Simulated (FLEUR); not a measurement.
**NaTiO2: a ladder in the Hubbard U**

One start of NaTiO2 is run at each rung of the Hubbard U.

Method: PBE with several values of U; all-electron FLAPW, Dirac cores, scalar-relativistic bands, in FLEUR MaX-R8.1.

### Step 1. The structure

It takes space group R-3m (No. 166, trigonal). The conventional cell has a = 3.013 Å, b = 3.013 Å, c = 16.197 Å, α = 90.00°, β = 90.00°, γ = 120.00°. Nearest to Na lie 6 O at 2.35 Å. Ti has 6 O at 2.07 Å nearest. O has 3 Ti at 2.07 Å and 3 Na at 2.35 Å nearest. Farther neighbours and most contacts between anions are not listed.

Coordinates:

```cif
data_structure
_symmetry_space_group_name_H-M 'P 1'
_symmetry_Int_Tables_number 1
_cell_length_a 5.6724
_cell_length_b 5.6724
_cell_length_c 5.6724
_cell_angle_alpha 30.805
_cell_angle_beta 30.805
_cell_angle_gamma 30.805
_cell_volume 42.45
loop_
_atom_site_label
_atom_site_type_symbol
_atom_site_fract_x
_atom_site_fract_y
_atom_site_fract_z
_atom_site_occupancy
Na1 Na 0.00000 0.00000 0.00000 1
Ti2 Ti 0.50000 0.50000 0.50000 1
O3 O 0.76380 0.76380 0.76380 1
O4 O 0.23620 0.23620 0.23620 1
```

The cell comes from a database of computed structures and need not be the stable phase.

### Step 2. Rung 1 (U = 1 eV, J = 0.9 eV on Ti d), start ferro +

Each rung takes a larger U, to see how far the results hang on a number that is chosen.

inpgen writes inp.xml from crystal.txt; cutoffs, mixing, functional, smearing and local orbitals are then set in the file. The k list default-1 (kpts.xml, not shown) is a Γ-centred 8×8×8 mesh; where the ranks do not divide the number of points, some are split in two of half the weight.

inp.xml reads:

```
<?xml version="1.0" encoding="UTF-8" standalone="no"?>
<fleurInput fleurInputVersion="0.39">
   <comment>
      NaTiO2
   </comment>
   <calculationSetup>
      <cutoffs Kmax="4.35" Gmax="13.0" GmaxXC="13.0" numbands="0"/>
      <scfLoop itmax="130" minDistance="0.0001" maxIterBroyd="15" imix="Anderson" alpha="0.05" precondParam="0.0" spinf="2.0" sdNocoIR="T"/>
      <coreElectrons ctail="T" frcor="F" kcrel="1" coretail_lmax="0"/>
      <xcFunctional name="pbe" relativisticCorrections="F"/>
      <magnetism jspins="2"/>
      <soc l_soc="F" theta="0.0" phi="0.0" spav="F"/>
      <expertModes spex="0" secvar="F"/>
      <geometryOptimization l_f="F" forcealpha="1.0" forcemix="BFGS" epsdisp="0.00001" epsforce="0.00001"/>
      <ldaU l_linMix="F" mixParam="0.05" spinf="1.0"/>
   </calculationSetup>
   <cell>
      <bzIntegration valenceElectrons="33.0" mode="hist" fermiSmearingEnergy="0.00110248">
         <kPointListSelection listName="default-1"/>
         <xi:include xmlns:xi="http://www.w3.org/2001/XInclude" href="kpts.xml"> </xi:include>
      </bzIntegration>
      <xi:include xmlns:xi="http://www.w3.org/2001/XInclude" href="sym.xml"> </xi:include>
      <bulkLattice scale="1.0">
         <bravaisMatrix>
            <row-1>    2.8470452221828917     1.6437423253806391    10.2027173099788619</row-1>
            <row-2>   -2.8470452221828917     1.6437423253806391    10.2027173099788619</row-2>
            <row-3>    0.0000000000000000    -3.2874846509124560    10.2027173099599651</row-3>
         </bravaisMatrix>
      </bulkLattice>
   </cell>
   <atomSpecies>
      <species name="Sodium (Na)" element="Na" atomicNumber="11">
         <mtSphere radius="2.8" gridPoints="925" logIncrement="0.012"/>
         <atomicCutoffs lmax="10" lnonsphr="8"/>
         <electronConfig flipSpins="F">
            <coreConfig>(1s1/2)</coreConfig>
            <valenceConfig>(2s1/2) (2p1/2) (2p3/2) (3s1/2)</valenceConfig>
            <stateOccupation state="(3s1/2)" spinUp="0.500000" spinDown="0.500000"/>
         </electronConfig>
         <energyParameters s="3" p="3" d="3" f="4"/>
         <lo type="SCLO" l="0" n="2" eDeriv="0"/>
         <lo type="SCLO" l="1" n="2" eDeriv="0"/>
      </species>
      <species name="Titanium (1.002" element="Ti" atomicNumber="22">
         <mtSphere radius="2.44" gridPoints="807" logIncrement="0.015"/>
         <atomicCutoffs lmax="10" lnonsphr="8"/>
         <electronConfig flipSpins="F">
            <coreConfig>(1s1/2) (2s1/2) (2p1/2) (2p3/2)</coreConfig>
            <valenceConfig>(3s1/2) (3p1/2) (3p3/2) (4s1/2) (3d3/2) (3d5/2)</valenceConfig>
            <stateOccupation state="(3d3/2)" spinUp="0.4" spinDown="0.4"/>
            <stateOccupation state="(3d5/2)" spinUp="1.101" spinDown="0.099"/>
         </electronConfig>
         <energyParameters s="4" p="4" d="3" f="4"/>
         <ldaU l="2" U="1.0" J="0.9" l_amf="F"/>
         <lo type="SCLO" l="0" n="3" eDeriv="0"/>
         <lo type="SCLO" l="1" n="3" eDeriv="0"/>
      </species>
      <species name="Oxygen (O)" element="O" atomicNumber="8">
         <mtSphere radius="1.38" gridPoints="457" logIncrement="0.023"/>
         <atomicCutoffs lmax="6" lnonsphr="4"/>
         <electronConfig flipSpins="F">
            <coreConfig>(1s1/2)</coreConfig>
            <valenceConfig>(2s1/2) (2p1/2) (2p3/2)</valenceConfig>
            <stateOccupation state="(2p1/2)" spinUp="0.666667" spinDown="0.666667"/>
            <stateOccupation state="(2p3/2)" spinUp="1.333333" spinDown="1.333333"/>
         </electronConfig>
         <energyParameters s="2" p="2" d="3" f="4"/>
      </species>
   </atomSpecies>
   <atomGroups>
      <atomGroup species="Sodium (Na)">
         <relPos label="                   1">.0000000000 .0000000000 .0000000000</relPos>
         <force calculate="T" relaxXYZ="TTT"/>
      </atomGroup>
      <atomGroup species="Titanium (1.002">
         <relPos label="                   2">1.000/2.000 1.000/2.000 1.000/2.000</relPos>
         <force calculate="T" relaxXYZ="TTT"/>
      </atomGroup>
      <atomGroup species="Oxygen (O)">
         <relPos label="                   3">-.2361963900 -.2361963900 -.2361963900</relPos>
         <relPos label="                   4">.2361963900 .2361963900 .2361963900</relPos>
         <force calculate="T" relaxXYZ="TTT"/>
      </atomGroup>
   </atomGroups>
   <output dos="F" band="F" slice="F">
      <bandDOS minEnergy="-.5*Htr" maxEnergy="0.5*Htr" sigma="0.015" storeEVData="T"/>
      <plotting iplot="0" polar="F">
         <plot TwoD="T" vec1="  1.0  0.0  0.0" vec2="  0.0  1.0  0.0" vec3="  0.0  0.0  1.0" zero="  0.0  0.0  0.0" file="plot"/>
      </plotting>
      <moessbauerParams electricFieldGradient="F" isomerShift="F" coreHyperfine="F" valenceHyperfine="F"/>
   </output>
</fleurInput>
```

crystal.txt reads:

```
NaTiO2
&input film=F cartesian=F /
1.50659145001  0.86983097920  5.39904548980
-1.50659145001  0.86983097920  5.39904548980
0.00000000000  -1.73966195848  5.39904548979
1.8897261246
1.0 1.0 1.0

4
11 0.00000000000  0.00000000000  0.00000000000
22 0.50000000000  0.50000000000  0.50000000000 : 1.002
8 0.76380361000  0.76380361000  0.76380361000
8 0.23619639000  0.23619639000  0.23619639000

&kpt div1=8 div2=8 div3=8 gamma=T /
```

Launch:

```
$ OMP_NUM_THREADS=1 inpgen -f crystal.txt > inpgen.log  # inp.xml is then edited as shown
$ OMP_NUM_THREADS=1 mpirun -n 4 fleur_MPI > fleur.log
```

Log:

```text
Welcome to FLEUR        (www.flapw.de)
      MaX-Release 8.1          (www.max-centre.eu)

 ========== k-point set info ==========
 Selected k-point list: default-1
 k-point list type: mesh
 0 x 0 x 0
 Number of k points: 68

 ------------Calculation Setup---------------------------
 Number of MPI-tasks      :            4
 Number of PE/node        :            4
 Number of OMP-threads    :            1
 k-points in parallel     :            4
 pe's per k-point         :            1
 No of k-point loops      :           17
 Eigenvalue solver        :       lapack
 Number of basis functions:          432
 Approximate size of matrices (H+S) per k-point:         0.003 GB
 --------------------------------------------------------
 no density matrix found ... skipping LDA+U
 [... lines of the core solver left out ...]
 Reset of history
 Iteration:     1   Distance:      26.84886468 me/bohr^3
 [... lines of the core solver left out ...]
 Iteration:     2   Distance:      22.53096634 me/bohr^3
 [... lines of the core solver left out ...]
 Iteration:     3   Distance:      18.91964150 me/bohr^3
 [... lines of the core solver left out ...]
 Iteration:     4   Distance:       9.50379143 me/bohr^3
 [... lines of the core solver left out ...]
 Iteration:     5   Distance:       9.84069904 me/bohr^3
 [... lines of the core solver left out ...]
 Iteration:     6   Distance:       3.61322269 me/bohr^3
 [... lines of the core solver left out ...]
 Iteration:     7   Distance:       2.97907906 me/bohr^3
 [... lines of the core solver left out ...]
 Iteration:     8   Distance:       0.94455072 me/bohr^3
 [... lines of the core solver left out ...]
 Iteration:     9   Distance:       1.23320200 me/bohr^3
 [... lines of the core solver left out ...]
[... rest left out ...]

--- out.xml (last complete iteration) ---
<iteration numberForCurrentRun="   33" overallNumber="   33">
         [... left out ...]
         <bandgap value="0.0014612971" units="eV"/>
         <sumValenceSingleParticleEnergies value="-10.7421452348" units="Htr"/>
         <FermiEnergy value="0.4794865900" units="Htr"/>
         <valenceDensity>
            <mtCharges spin="1">
               <mtCharge atomType="1" total="4.4315365" s="1.0985974" p="3.1449133" d="0.1165209" f="0.0460786"/>
               <mtCharge atomType="2" total="5.7371854" s="1.1185878" p="3.1586511" d="1.3715069" f="0.0639828"/>
               <mtCharge atomType="3" total="2.2238150" s="0.6851100" p="1.5353962" d="0.0030376" f="0.0002298"/>
            </mtCharges>
            <mtCharges spin="2">
               <mtCharge atomType="1" total="4.4210101" s="1.0973241" p="3.1458476" d="0.1111359" f="0.0423979"/>
               <mtCharge atomType="2" total="4.9707769" s="1.1106926" p="3.1530289" d="0.6207453" f="0.0615244"/>
               <mtCharge atomType="3" total="2.2135097" s="0.6851281" p="1.5268243" d="0.0013938" f="0.0001304"/>
            </mtCharges>
            <spinDependentCharge spin="1" total="16.9591656" interstitial="2.3428136" mtSpheres="14.6163520"/>
            <spinDependentCharge spin="2" total="16.0408344" interstitial="2.2220279" mtSpheres="13.8188065"/>
            <totalCharge value="33.0000000000"/>
         </valenceDensity>
         [... left out ...]
         <magneticMomentsInMTSpheres units="muBohr">
            <globalMagMoment atomType="1" vec="0.00000   0.00000   0.01053"/>
            <localMagMoment atomType="1" vec="0.00000   0.00000   0.01053"/>
            <globalMagMoment atomType="2" vec="0.00000   0.00000   0.76641"/>
            <localMagMoment atomType="2" vec="0.00000   0.00000   0.76641"/>
            <globalMagMoment atomType="3" vec="0.00000   0.00000   0.01031"/>
            <localMagMoment atomType="3" vec="0.00000   0.00000   0.01031"/>
         </magneticMomentsInMTSpheres>
         [... left out ...]
         <totalEnergy value="    -1166.9568654768" units="Htr">
            <sumOfEigenvalues value="     -646.9785424153">
               <coreElectrons value="-636.2363971805"/>
               <valenceElectrons value="-10.7421452348"/>
            </sumOfEigenvalues>
            <densityCoulombPotentialIntegral value="-1726.4949629355"/>
            <densityEffectivePotentialIntegral value="-1821.8454451450"/>
            <chargeDenXCDenIntegral value="-73.7836279528"/>
            <FockExchangeEnergyValence value="0.0000000000"/>
            <FockExchangeEnergyCore value="0.0000000000"/>
         [... left out ...]
            <dftUCorrection value="-0.0021154329"/>
            <tkbTimesEntropy value="0.0002230450"/>
            <freeEnergy value="-1166.9570885218"/>
            <extrapolationTo0K value="-1166.9569769993"/>
         </totalEnergy>
         [... left out ...]
         <ldaUDensityMatrixConvergence>
            <distance spin="1" distance="0.000005"/>
            <distance spin="2" distance="0.000006"/>
         </ldaUDensityMatrixConvergence>
         <densityConvergence units="me/bohr^3">
            <chargeDensity spin="1" distance="0.0000540679"/>
            <chargeDensity spin="2" distance="0.0000795462"/>
            <overallChargeDensity distance="0.0000952524"/>
            <spinDensity distance="0.0000971023"/>
         </densityConvergence>
      </iteration>
```

The job ended after 74 s (4 MPI ranks of Intel Xeon 6975P-C (Granite Rapids), shared host; peak memory 0.36 GiB; 4.9 min of CPU time).

Spin moment in the muffin-tin sphere by atom:

| atom | spin moment in the muffin-tin sphere (μB) |
| --- | --- |
| Na1 | 0.011 |
| Ti2 | 0.766 |
| O3 | 0.010 |
| O4 | 0.010 |

Read from the output:

* free energy: -31754.5201 eV
* program's band gap on this mesh (in a metal only a level spacing): 0.001461 eV
* magnetization: 0.9183 μB
* final state: ferromagnetic

After 33 cycles the largest moment stands at 0.766 μB.

### Step 3. Rung 2 (U = 2.5 eV, J = 0.9 eV on Ti d), start ferro +

inp.xml: that of step 2 with these lines changed.

```diff
@@ -53,3 +53,3 @@
          <energyParameters s="4" p="4" d="3" f="4"/>
-         <ldaU l="2" U="1.0" J="0.9" l_amf="F"/>
+         <ldaU l="2" U="2.5" J="0.9" l_amf="F"/>
          <lo type="SCLO" l="0" n="3" eDeriv="0"/>
```

crystal.txt is that of step 2.

Log:

```text
[banner, memory and clock lines left out]
Welcome to FLEUR        (www.flapw.de)
      MaX-Release 8.1          (www.max-centre.eu)

 ========== k-point set info ==========
 Selected k-point list: default-1
 k-point list type: mesh
 0 x 0 x 0
 Number of k points: 68

 [... set-up left out ...]
 no density matrix found ... skipping LDA+U
 [... lines of the core solver left out ...]
 Reset of history
 Iteration:     1   Distance:      26.84886468 me/bohr^3
 [... lines of the core solver left out ...]
 Iteration:     2   Distance:      23.37500294 me/bohr^3
 [... lines of the core solver left out ...]
 Iteration:     3   Distance:      19.67491886 me/bohr^3
 [... lines of the core solver left out ...]
 Iteration:     4   Distance:       9.30954695 me/bohr^3
 [... lines of the core solver left out ...]
 Iteration:     5   Distance:      10.58586943 me/bohr^3
 [... lines of the core solver left out ...]
 Iteration:     6   Distance:       4.93453961 me/bohr^3
 [... lines of the core solver left out ...]
 Iteration:     7   Distance:       2.45996910 me/bohr^3
 [... lines of the core solver left out ...]
 Iteration:     8   Distance:       1.41323915 me/bohr^3
 [... lines of the core solver left out ...]
 Iteration:     9   Distance:       1.34358986 me/bohr^3
 [... lines of the core solver left out ...]
[... rest left out ...]

--- out.xml (last complete iteration) ---
<iteration numberForCurrentRun="   23" overallNumber="   23">
         [... left out ...]
         <bandgap value="0.0059316220" units="eV"/>
         <sumValenceSingleParticleEnergies value="-10.7281810299" units="Htr"/>
         <FermiEnergy value="0.4804130050" units="Htr"/>
         [... left out ...]
         <magneticMomentsInMTSpheres units="muBohr">
            <globalMagMoment atomType="1" vec="0.00000   0.00000   0.01034"/>
            <globalMagMoment atomType="2" vec="0.00000   0.00000   0.85518"/>
            <globalMagMoment atomType="3" vec="0.00000   0.00000   0.00222"/>
         </magneticMomentsInMTSpheres>
         [... left out ...]
         <totalEnergy value="    -1166.9169788480" units="Htr">
            <sumOfEigenvalues value="     -647.0115141096">
               <coreElectrons value="-636.2833330796"/>
               <valenceElectrons value="-10.7281810299"/>
            </sumOfEigenvalues>
         [... left out ...]
            <freeEnergy value="-1166.9170542743"/>
            <extrapolationTo0K value="-1166.9170165611"/>
         </totalEnergy>
         [... left out ...]
         <ldaUDensityMatrixConvergence>
            <distance spin="1" distance="0.000003"/>
            <distance spin="2" distance="0.000004"/>
         </ldaUDensityMatrixConvergence>
         <densityConvergence units="me/bohr^3">
            <chargeDensity spin="1" distance="0.0000343374"/>
            <chargeDensity spin="2" distance="0.0000583675"/>
            <overallChargeDensity distance="0.0000844463"/>
            <spinDensity distance="0.0000451717"/>
         </densityConvergence>
      </iteration>
```

Elapsed: 56 s, on 4 MPI ranks; peak memory 0.35 GiB; 3.7 min of CPU time.

Spin moment in the muffin-tin sphere by atom:

```
atom  spin moment in the muffin-tin sphere (μB)
 Na1                                      0.010
 Ti2                                      0.855
  O3                                      0.002
  O4                                      0.002
```

This step gave:

* free energy: -31753.4307 eV
* program's band gap on this mesh (in a metal only a level spacing): 0.005932 eV
* magnetization: 1 μB
* final state: ferromagnetic

The largest moment moves by +0.09 μB from rung 1, at 0.75 times its CPU time.

### Step 4. Rung 3 (U = 4 eV, J = 0.9 eV on Ti d), start ferro +

inp.xml: that of step 3 with these lines changed.

```diff
@@ -53,3 +53,3 @@
          <energyParameters s="4" p="4" d="3" f="4"/>
-         <ldaU l="2" U="2.5" J="0.9" l_amf="F"/>
+         <ldaU l="2" U="4.0" J="0.9" l_amf="F"/>
          <lo type="SCLO" l="0" n="3" eDeriv="0"/>
```

crystal.txt is that of step 3.

Log:

```text
[banner, memory and clock lines left out]
Welcome to FLEUR        (www.flapw.de)
      MaX-Release 8.1          (www.max-centre.eu)

 ========== k-point set info ==========
 Selected k-point list: default-1
 k-point list type: mesh
 0 x 0 x 0
 Number of k points: 68

 [... set-up left out ...]
 no density matrix found ... skipping LDA+U
 [... lines of the core solver left out ...]
 Reset of history
 Iteration:     1   Distance:      26.84886468 me/bohr^3
 [... lines of the core solver left out ...]
 Iteration:     2   Distance:      24.16461923 me/bohr^3
[...]
[... left out ...]
            <freeEnergy value="-1166.8786736838"/>
            <extrapolationTo0K value="-1166.8786483132"/>
         </totalEnergy>
         [... left out ...]
         <ldaUDensityMatrixConvergence>
            <distance spin="1" distance="0.000003"/>
            <distance spin="2" distance="0.000002"/>
         </ldaUDensityMatrixConvergence>
         <densityConvergence units="me/bohr^3">
            <chargeDensity spin="1" distance="0.0000477578"/>
            <chargeDensity spin="2" distance="0.0000403089"/>
            <overallChargeDensity distance="0.0000859086"/>
            <spinDensity distance="0.0000207590"/>
         </densityConvergence>
      </iteration>
```

It took 56 s on 4 MPI ranks; peak memory 0.36 GiB.

Numbers from this step:

| Property | Result |
| --- | --- |
| free energy | -31752.3863 eV |
| program's band gap on this mesh (in a metal only a level spacing) | 0.003563 eV |
| magnetization | 1 μB |
| final state | ferromagnetic |
| largest moment | 0.8736 μB |

The largest moment moves by +0.02 μB from rung 2, at 1.00 times its CPU time.

### Step 5. Rung 4 (U = 5.5 eV, J = 0.9 eV on Ti d), start ferro +

inp.xml: that of step 4 with these lines changed.

```diff
@@ -53,3 +53,3 @@
          <energyParameters s="4" p="4" d="3" f="4"/>
-         <ldaU l="2" U="4.0" J="0.9" l_amf="F"/>
+         <ldaU l="2" U="5.5" J="0.9" l_amf="F"/>
          <lo type="SCLO" l="0" n="3" eDeriv="0"/>
```

crystal.txt is that of step 4.

Log:

```text
[banner, memory and clock lines left out]
Welcome to FLEUR        (www.flapw.de)
      MaX-Release 8.1          (www.max-centre.eu)

 ========== k-point set info ==========
 Selected k-point list: default-1
 k-point list type: mesh
 0 x 0 x 0
 Number of k points: 68

 [... set-up left out ...]
 no density matrix found ... skipping LDA+U
 [... lines of the core solver left out ...]
 Reset of history
 Iteration:     1   Distance:      26.84886468 me/bohr^3
 [... lines of the core solver left out ...]
 Iteration:     2   Distance:      24.87414439 me/bohr^3
[...]
[... left out ...]
            <freeEnergy value="-1166.8417366944"/>
            <extrapolationTo0K value="-1166.8417128772"/>
         </totalEnergy>
         [... left out ...]
         <ldaUDensityMatrixConvergence>
            <distance spin="1" distance="0.000002"/>
            <distance spin="2" distance="0.000001"/>
         </ldaUDensityMatrixConvergence>
         <densityConvergence units="me/bohr^3">
            <chargeDensity spin="1" distance="0.0000166160"/>
            <chargeDensity spin="2" distance="0.0000278159"/>
            <overallChargeDensity distance="0.0000397820"/>
            <spinDensity distance="0.0000227384"/>
         </densityConvergence>
      </iteration>
```

The job ended after 56 s (4 MPI ranks; peak memory 0.36 GiB).

Numbers from this step:

* free energy: -31751.3812 eV
* program's band gap on this mesh (in a metal only a level spacing): 0.001862 eV
* magnetization: 1 μB
* final state: ferromagnetic
* largest moment: 0.8938 μB

The largest moment moves by +0.02 μB from rung 3, at 1.00 times its CPU time.

[end of part 1 of 2]

[Logs and program files are shortened in this print: banners, set-up blocks, solver, clock and traceback lines can be left out without a mark of their own.]

[Logs are printed without paths, hosts, clocks, repeated set-up lines and the standing remarks that a program may print on its own settings, such as how far it seeks lower states.]

[Hosts, paths, dates, database ids (printed as entryN), source tags and the programs' standing remarks are cut or masked in the printed files.]

[Where a cell is said to come from a database of computed structures, the database is the Materials Project.]
